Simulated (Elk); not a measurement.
**How CuI (Marshite) absorbs and reflects light**

Aim: the dielectric function of CuI (Marshite), and the optical constants that follow from it. The cell comes from an older database entry, whose edges can differ from later determinations, mostly by under a per cent.

Method: DFT, LDA, all-electron APW+lo, Dirac cores, scalar-relativistic bands, independent-particle optical response without local fields, in Elk 11.2.3 (patched build).

The database entry behind the starting cell differs from later determinations by our own check (about 0.15 % long (mineral sample)), so it need not match the best structure at ambient conditions.

## Step 1: The starting structure

It takes space group F-43m (No. 216, cubic). Conventional cell: a = 6.063 Å, b = 6.063 Å, c = 6.063 Å, α = 90.00°, β = 90.00°, γ = 90.00°. Nearest to I lie 4 Cu at 2.63 Å. Cu has 4 I at 2.63 Å nearest. Farther neighbours and most contacts between anions are not listed.

## Step 2: Ground state

The self-consistent density comes first; it also tells whether there is a gap, which decides the occupations and the need for a Drude term.

This step: DFT, LDA, all-electron APW+lo, Dirac cores, scalar-relativistic bands, ground state (Elk 11.2.3 (patched build)).

elk.in reads:

```
tasks
  0
  120

xctype
  3

nempty
  12

lorbcnd
  .true.

rgkmax
  7.0

swidth
  0.0018375

maxscl
  100

epsengy
  1e-05

sppath
  './'

avec
  0.000000000000 5.728704746803 5.728704746803
  5.728704746803 0.000000000000 5.728704746803
  5.728704746803 5.728704746803 0.000000000000

atoms
  2
  'I.in'
  1
  0.000000000000 0.000000000000 0.000000000000   0.000 0.000 0.000
  'Cu.in'
  1
  0.750000000000 0.750000000000 0.750000000000   0.000 0.000 0.000

ngridk
  9 9 9
```

Started as:

```console
$ OMP_NUM_THREADS=4 elk
```

Numbers of over 12 decimals in the logs are rounded to 6 here.

Log:

```text
┌─────────────────────────┐
│ Elk code version 11.2.3 │
└─────────────────────────┘

All units are atomic (Hartree, Bohr, etc.)

┌─────────────────────────────────────────────────┐
│ Ground-state run starting from atomic densities │
└─────────────────────────────────────────────────┘

Lattice vectors :
   0.000000000       5.728704747       5.728704747
   5.728704747       0.000000000       5.728704747
   5.728704747       5.728704747       0.000000000

Reciprocal lattice vectors :
 -0.5483949326      0.5483949326      0.5483949326
  0.5483949326     -0.5483949326      0.5483949326
  0.5483949326      0.5483949326     -0.5483949326

Unit cell volume      :    376.0099302
Brillouin zone volume :   0.6596905920

Muffin-tin inner radius fraction :   0.1000000000E-01

Nuclei treated as point charges

Species : 1 (I)
 parameters loaded from : I.in
 name : iodine
 nuclear charge    :   -53.00000000
 electronic charge :    53.00000000
 atomic mass :    231332.6972
 muffin-tin radius :    2.553825998
 number of radial points in muffin-tin :    597
 inner part over the whole radius :   0.9750216387E-02
 number on inner part of muffin-tin    :    425
 approximate nuclear radius :   0.9002358621E-04
 number of mesh points to nuclear radius :    216
 atomic positions (lattice), magnetic fields (Cartesian) :
  1 :   0.00000000  0.00000000  0.00000000    0.00000000  0.00000000  0.00000000

Species : 2 (Cu)
 parameters loaded from : Cu.in
 name : copper
 nuclear charge    :   -29.00000000
 electronic charge :    29.00000000
 atomic mass :    115837.2717
 muffin-tin radius :    2.357377844
 number of radial points in muffin-tin :    497
 inner part over the whole radius :   0.9945403670E-02
 number on inner part of muffin-tin    :    351
 approximate nuclear radius :   0.7406004541E-04
 number of mesh points to nuclear radius :    169
 atomic positions (lattice), magnetic fields (Cartesian) :
  1 :   0.75000000  0.75000000  0.75000000    0.00000000  0.00000000  0.00000000

Total number of atoms per unit cell :    2
Total muffin-tin volume :    124.6442144
 ratio of muffin-tin to unit cell volume :   0.3314918154

Spin treatment :
 spin-unpolarised

Number of Bravais lattice symmetries :   48
Number of crystal symmetries         :   24
Crystal has no inversion symmetry
Complex Hermitian eigensolver will be used

k-point grid :      9     9     9
k-point offset :    0.000000000       0.000000000       0.000000000
k-point set is reduced with full crystal symmetry group
Total number of k-points :       55

Muffin-tin radius times maximum |G+k| :    7.000000000
 using average radius
Maximum |G+k| for APW functions       :    2.850624908
Maximum (1/2)|G+k|²                   :    4.063031184
Maximum |G| for potential and density :    12.00000000
Constant for pseudocharge density :    8
 order of it for each species :   15  15
 order of it for pair densities of each species (exact exchange by exxq0 0: 15) :   11   9
Radial integration step length :    1

G-vector grid sizes :     32    32    32
Number of G-vectors :    10969

Maximum angular momentum used for
 APW functions            :    8
 outer part of muffin-tin :    6
 inner part of muffin-tin :    2

Total nuclear charge    :   -82.00000000
Total core charge       :    48.00000000
Total valence charge    :    34.00000000
Total excess charge     :    0.000000000
Total electronic charge :    82.00000000

Effective Wigner radius, rₛ :    1.030620913

Number of empty states         :     24
Total number of valence states :     42
Total number of core states    :     48

Conduction state local-orbitals added automatically
Third-order local-orbitals added for an l without core states : F
Total number of local-orbitals :    130

Exchange-correlation functional :      3     0     0
 Perdew-Wang/Ceperley-Alder, Phys. Rev. B 45, 13244 (1992)
 gradient requirement :    0
 local density approximation (LDA)

Smearing type :    3
 Fermi-Dirac
Smearing width :   0.1837500000E-02
Effective electronic temperature (K) :    580.2366081

Mixing type :    3
 Broyden mixing, J. Phys. A: Math. Gen. 17, L317 (1984)

Kohn-Sham potential initialised from atomic data

┌──────────────────────────────┐
│ Self-consistent loop started │
└──────────────────────────────┘

┌─────────────────┐
│ Loop number : 1 │
└─────────────────┘

Energies :
 Fermi                       :     0.66997363247141E-01
 sum of occupied eigenvalues :     -5290.8887615440
 electron kinetic            :      9212.2520747012
 core electron kinetic       :      8840.8539426978
 Coulomb                     :     -17737.801641997
 Coulomb potential           :     -14185.715924139
 nuclear-nuclear             :     -837.88127443936
 electron-nuclear            :     -19630.077378716
 Hartree                     :      2730.1570111581
 Madelung                    :     -10644.943679928
 xc potential                :     -317.42491210622
 exchange                    :     -232.81522093069
 correlation                 :     -7.655692
 electron entropic           :    -0.85740463121910E-05
 total energy                :     -8766.0204887687

Density of states at Fermi energy :   0.5425851038
 (states/Hartree/unit cell)

Estimated indirect band gap :   0.9182386716E-02
 from k-point 1 to k-point 1
Estimated direct band gap   :   0.9182386716E-02
 at k-point 1

Charges :
 core                        :    48.00000000
 valence                     :    34.00000000
 interstitial                :    3.244215091
 muffin-tins (core leakage)
  species : 1 (I)
   atom 1                    :    50.87349710     (  0.2697859856E-03)
  species : 2 (Cu)
   atom 1                    :    27.88228781     (  0.2270487252E-03)
 total in muffin-tins        :    78.75578491
 total calculated charge     :    81.99927257
 total charge                :    82.00000000
 error                       :   0.7274288741E-03

┌─────────────────┐
│ Loop number : 2 │
└─────────────────┘

Energies :
 Fermi                       :     0.67001702817576E-01
 sum of occupied eigenvalues :     -5290.8983153854
 electron kinetic            :      9212.1134772582
 core electron kinetic       :      8840.6405016145
 Coulomb                     :     -17738.039357156
 Coulomb potential           :     -14185.552446783
 nuclear-nuclear             :     -837.88127443936
 electron-nuclear            :     -19630.715416662
 Hartree                     :      2730.5573339455
 Madelung                    :     -10645.263133765
 xc potential                :     -317.45934586053
 exchange                    :     -232.83723814521
 correlation                 :     -7.656343
 electron entropic           :    -0.66564427186397E-05
 total energy                :     -8766.4194679982

Density of states at Fermi energy :   0.4023744044
 (states/Hartree/unit cell)

Estimated indirect band gap :   0.1052875973E-01
 from k-point 1 to k-point 1
Estimated direct band gap   :   0.1052875973E-01
 at k-point 1

Charges :
 core                        :    48.00000000
 valence                     :    34.00000000
 interstitial                :    3.235468775
 muffin-tins (core leakage)
  species : 1 (I)
   atom 1                    :    50.87089341     (  0.2697109443E-03)
  species : 2 (Cu)
   atom 1                    :    27.89363782     (  0.2264116776E-03)
 total in muffin-tins        :    78.76453122
 total calculated charge     :    81.99927565
 total charge                :    82.00000000
 error                       :   0.7243481987E-03

RMS change in Kohn-Sham potential (target) :   0.1575525544     (  0.1000000000E-05)
Absolute change in total energy (target)   :   0.3989792295     (  0.1000000000E-04)

[... 11 loops left out ...]

┌──────────────────┐
│ Loop number : 14 │
└──────────────────┘

Energies :
 Fermi                       :     0.151905
 sum of occupied eigenvalues :     -5284.6859933414
 electron kinetic            :      9217.3457609354
 core electron kinetic       :      8841.3015343056
 Coulomb                     :     -17742.232016662
 Coulomb potential           :     -14182.684696076
 nuclear-nuclear             :     -837.88127443936
 electron-nuclear            :     -19641.972348044
 Hartree                     :      2737.6216058205
 Madelung                    :     -10650.889668624
 xc potential                :     -319.34705820064
 exchange                    :     -233.21598325865
 correlation                 :     -7.667451
 electron entropic           :    -0.26599583157823E-07
 total energy                :     -8765.7696896399

Density of states at Fermi energy :   0.7228554352E-03
 (states/Hartree/unit cell)

Estimated indirect band gap :   0.3416792976E-01
 from k-point 1 to k-point 1
Estimated direct band gap   :   0.3416792976E-01
 at k-point 1

Charges :
 core                        :    48.00000000
 valence                     :    34.00000000
 interstitial                :    3.095799973
 muffin-tins (core leakage)
  species : 1 (I)
   atom 1                    :    50.83260607     (  0.2621451524E-03)
  species : 2 (Cu)
   atom 1                    :    28.07159396     (  0.2128284479E-03)
 total in muffin-tins        :    78.90420003
 total calculated charge     :    81.99933033
 total charge                :    82.00000000
 error                       :   0.6696748755E-03

RMS change in Kohn-Sham potential (target) :   0.9527196557E-07 (  0.1000000000E-05)
Absolute change in total energy (target)   :   0.6578720786E-05 (  0.1000000000E-04)

Convergence targets achieved

┌──────────────────┐
│ Loop number : 15 │
└──────────────────┘

Energies :
 Fermi                       :     0.151905
 sum of occupied eigenvalues :     -5284.6859959894
 electron kinetic            :      9217.3457622799
 core electron kinetic       :      8841.3015340973
 Coulomb                     :     -17742.232017896
 Coulomb potential           :     -14182.684697548
 nuclear-nuclear             :     -837.88127443936
 electron-nuclear            :     -19641.972349161
 Hartree                     :      2737.6216057048
 Madelung                    :     -10650.889669122
 xc potential                :     -319.34706072113
 exchange                    :     -233.21598330151
 correlation                 :     -7.667451
 electron entropic           :    -0.26599517960316E-07
 total energy                :     -8765.7696895697

Density of states at Fermi energy :   0.7228534810E-03
 (states/Hartree/unit cell)

Estimated indirect band gap :   0.3416793983E-01
 from k-point 1 to k-point 1
Estimated direct band gap   :   0.3416793983E-01
 at k-point 1

Charges :
 core                        :    48.00000000
 valence                     :    34.00000000
 interstitial                :    3.095800199
 muffin-tins (core leakage)
  species : 1 (I)
   atom 1                    :    50.83260597     (  0.2621451531E-03)
  species : 2 (Cu)
   atom 1                    :    28.07159383     (  0.2128284425E-03)
 total in muffin-tins        :    78.90419980
 total calculated charge     :    81.99933033
 total charge                :    82.00000000
 error                       :   0.6696749605E-03

┌──────────────────────────────┐
│ Self-consistent loop stopped │
└──────────────────────────────┘

Warning : core states of species 1 leak from the muffin-tin :   0.2621451531E-03

Warning : core states of species 2 leak from the muffin-tin :   0.2128284425E-03

Wrote STATE.OUT
```

The job ended after 12 s (4 threads of Arm Neoverse V1, shared host; peak memory 0.08 GiB).

Numbers from this step:

```
total energy           : -8766 Ha
Fermi energy           : 4.134 eV
DOS at the Fermi level : 2.66e-5 states/eV/cell
gap on the k-mesh      : 0.9298 eV
direct gap on the mesh : 0.9298 eV
```

There is a gap, 0.93 eV on this mesh (points off the mesh can give less), so no carriers' term is needed.

## Step 3: Independent particles

The spectrum is a sum over vertical transitions between filled and empty bands at the fixed density, so many empty bands are needed.

This step: DFT, LDA, all-electron APW+lo, Dirac cores, scalar-relativistic bands, independent-particle optical response without local fields (Elk 11.2.3 (patched build)).

elk.in, as its differences from that of step 2:

```diff
@@ -1,4 +1,6 @@
 tasks
-  0
-  120
+  121
+
+optcomp
+  1 1
 
@@ -17,9 +19,7 @@
 swidth
-  0.0018375
+  0.0055124
 
-maxscl
-  100
-
-epsengy
-  1e-05
+wplot
+  400 100 0
+  0.0 0.58799
```

Started as:

```console
$ OMP_NUM_THREADS=4 elk
```

Log:

```text
┌─────────────────────────────────┐
│ Elk code version 11.2.3 started │
└─────────────────────────────────┘

┌────────────────────┐
│ Current task : 121 │
└────────────────────┘
Info(checkmt): changed muffin-tin radius of species 1 (I) from   2.6000 to   2.5538
Info(checkmt): changed muffin-tin radius of species 2 (Cu) from   2.4000 to   2.3574

Info(dielectric):
 dielectric tensor written to EPSILON_ij.OUT
 optical conductivity written to SIGMA_ij.OUT
 for components
  i = 1, j = 1

┌──────────────────┐
│ Elk code stopped │
└──────────────────┘
```

Wall time 1.3 s (4 threads); peak memory 0.04 GiB; 5.3 s of CPU time.

Read-outs, printed or worked out from the files:

```
electronic dielectric constant ε∞, mean over x, y and z (by symmetry where fewer were run) : 7.356
```

The Im ε, E ∥ x has structure finer than the step of the table below, so its rows give means over 0.5 eV, whole bins alone (the curve runs from 0 to 16.0 eV). Peaks (eV: height): 3.32: 4.68, 4.16: 8.64, 4.64: 7.62, 6.20: 9.85, 6.80: 9.77, 8.60: 4.32.

Sum at mesh points, not converged in k; values under the direct gap are tails of Lorentzian lines. Table of Im ε, E ∥ x by photon energy; means over each step:

photon energy (eV), Im ε, E ∥ x and a bar:
```
      0.5       0.24 
      1.0       0.95 ###
      1.5       1.34 ####
      2.0       1.57 #####
      2.5       2.87 #########
      3.0       3.80 #############
      3.5       3.82 #############
      4.0       5.97 ####################
      4.5       7.10 ########################
      5.0       5.34 ##################
      5.5       6.31 ######################
      6.0       8.61 ##############################
      6.5       8.65 ##############################
      7.0       8.52 ##############################
      7.5       5.33 ##################
      8.0       3.26 ###########
      8.5       3.94 #############
      9.0       3.70 ############
      9.5       3.46 ###########
     10.0       2.18 #######
     10.5       1.59 #####
     11.0       1.41 ####
     11.5       1.13 ###
     12.0       1.17 ###
     12.5       1.17 ###
     13.0       0.93 ##
     13.5       0.82 ##
     14.0       0.91 ##
     14.5       0.89 ##
     15.0       0.73 ##
     15.5       0.69 ##
```

The reflectivity at normal incidence, E ∥ x has structure finer than the step of the table below, so its rows give means over 0.5 eV, whole bins alone (the curve runs from 0 to 16.0 eV). Peaks (eV: height): 4.16: 33.7, 7.44: 53.2, 10.24: 48.0, 12.84: 31.0, 14.76: 23.2.

Sum at mesh points, not converged in k. Table of reflectivity at normal incidence, E ∥ x by photon energy; means over each step:

```csv
photon energy (eV),"reflectivity at normal incidence, E ∥ x (%)"
0.5,21.9
1.0,21.7
1.5,23.0
2.0,23.0
2.5,24.8
3.0,25.2
3.5,24.0
4.0,30.3
4.5,30.0
5.0,25.0
5.5,28.0
6.0,33.8
6.5,36.3
7.0,42.5
7.5,49.8
8.0,36.1
8.5,30.8
9.0,34.9
9.5,41.0
10.0,46.8
10.5,42.0
11.0,40.0
11.5,35.0
12.0,27.9
12.5,27.7
13.0,29.6
13.5,24.0
14.0,18.0
14.5,21.6
15.0,20.8
15.5,19.0
```

The loss function −Im 1/ε at q → 0, E ∥ x has structure finer than the step of the table below, so its rows give means over 0.5 eV, whole bins alone (the curve runs from 0 to 16.0 eV). Peaks (eV: height): 13.80: 1.28.

Sum at mesh points, not converged in k; values under the direct gap are tails of Lorentzian lines. Table of loss function −Im 1/ε at q → 0, E ∥ x by energy loss; means over each step:

```csv
energy loss (eV),"loss function −Im 1/ε at q → 0, E ∥ x"
0.5,0.00395
1.0,0.0169
1.5,0.0209
2.0,0.0244
2.5,0.0390
3.0,0.0530
3.5,0.0623
4.0,0.0527
4.5,0.0932
5.0,0.119
5.5,0.0879
6.0,0.0942
6.5,0.112
7.0,0.115
7.5,0.142
8.0,0.265
8.5,0.250
9.0,0.248
9.5,0.227
10.0,0.263
10.5,0.385
11.0,0.453
11.5,0.639
12.0,0.746
12.5,0.749
13.0,0.899
13.5,1.15
14.0,1.11
14.5,1.10
15.0,1.35
15.5,1.46
```

From ε follow the optical constants at some laser and lamp lines:

```
wavelength (nm)     n      k  R (%)     1/α
            633  2.80  0.221   22.7  228 nm
            532  2.90  0.473   24.9   89 nm
            450  2.87  0.603   25.2   59 nm
            405  2.77  0.651   24.3   49 nm
            365  2.66  0.841   24.6   35 nm
            248  2.28  1.084   23.6   18 nm
            193  2.20  1.825   35.2  8.4 nm
```

Below the direct gap, k and the depth come from the tails of the Lorentzian lines, not from transitions.

Rows near the edge hang on the gap, which this functional as a rule makes too small, and phonon-assisted absorption is left out.

## Step 4: Outcome

```
electronic dielectric constant ε∞, mean over x, y and z (by symmetry where fewer were run) (independent particles) : 7.36
```

**Reading.** At this level (LDA, independent particles) CuI has ε∞ = 7.36 and n = 2.83 at 1550 nm. On the mesh the gap is 0.93 eV and the least direct gap 0.93 eV. Excitons and phonon-assisted transitions are missing, and so are local fields; LDA gaps are as a rule too small, which pulls the onset down and ε∞ up. Spin-orbit coupling is left out although heavy atoms are present. The sum runs over mesh points 0.20 Å⁻¹ apart with no interpolation, so peaks are partly noise of the mesh; over so small a direct gap single mesh points weigh heavily, so ε∞, n and their changes from run to run can be far off.

[Machine, clock and banner lines and Python warnings are left out of the logs.]

[Logs are printed without paths, hosts, clocks, repeated set-up lines and the standing remarks that a program may print on its own settings, such as how far it seeks lower states.]

[Hosts, paths, dates, database ids (printed as entryN), source tags and the programs' standing remarks are cut or masked in the printed files.]
